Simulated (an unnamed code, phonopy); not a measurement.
## W (Tungsten): zero-point energy against volume, fitted and tested on a withheld row

System: W (Tungsten), 1 W in the cell, space group Im-3m. From the study “W (Tungsten, Im-3m): a volume series of phonon spectra”.

Method: DFT PBEsol, scalar-relativistic, plane waves, PAW; PAW set soft_1 (unnamed code). Settings shared by all rows: cutoff 420 eV.

Computed values, one withheld:

```tsv
volume (Å³/atom)	zero-point energy (meV/atom)
15.222	31.759
15.458	30.970
15.693	30.184
15.928	29.402
16.164	?
16.478	27.601
```

Choose a law, fit it, and give the withheld zero-point energy (volume = 16.164 Å³/atom).

**Law.** The zero-point energy is half the sum of ħω, so with a mean Grüneisen parameter its logarithm is a straight line in u = ln(V/15.928). In symbols, ln E_zp = c0 + c1 u, with zero-point energy in meV/atom.

**Fit.** Least squares on 5 rows: the means are -0.011241 for u and 3.3995 for ln E_zp; the sums about the means are Sxx = 0.00369417 and Sxy = -0.00655077. So c1 = Sxy/Sxx = -1.77327 and c0 = 3.3995 − c1 × (-0.011241) = 3.37957.

```tsv
volume (Å³/atom)	u	ln E_zp	computed	fit	computed − fit
15.222	-0.045337	3.4582	31.759	31.8159	-0.0569
15.458	-0.029952	3.4330	30.970	30.9596	0.0104
15.693	-0.014864	3.4073	30.184	30.1423	0.0417
15.928	0	3.3811	29.402	29.3581	0.0439
16.478	0.033948	3.3179	27.601	27.6430	-0.0420
```

The slope gives a mean γ = −c1 = 1.77, weighted by frequency.

**Prediction.** At volume = 16.164 Å³/atom, u = 0.014708, the fit gives ln E_zp = 3.3535, so the law predicts 28.6023 meV/atom. The computed value is 28.624 meV/atom, 0.0217 above the prediction (0.1 % of it). The row lies between fitted rows, so this is an interpolation.

Measured cost of this study's runs, whether or not they are used above (unnamed code, PBEsol, W, 1 atom, cutoff 420 eV), all on 8 threads of Arm Neoverse V1, shared host:

| run | k-mesh | q-mesh | runs | wall time |
| --- | --- | --- | --- | --- |
| SCF | 8×8×8 | – | 1 | 0.31 s |
| cell relaxation | 18×18×18 | – | 1 | 2 s |
| cell relaxation | 20×20×20 | – | 1 | 1.9 s |
| DFPT phonons | 20×20×20 | 4×4×4 | 6 | 72 to 75 s each |
| SCF | 20×20×20 | – | 5 | 0.64 to 0.65 s each |

[Logs are printed without paths, hosts, clocks, repeated set-up lines and the standing remarks that a program may print on its own settings, such as how far it seeks lower states.]

[Hosts, paths, dates, database ids (printed as entryN), source tags and the programs' standing remarks are cut or masked in the printed files.]

[A step with changed settings may run another functional than the one named; its input shows which.]
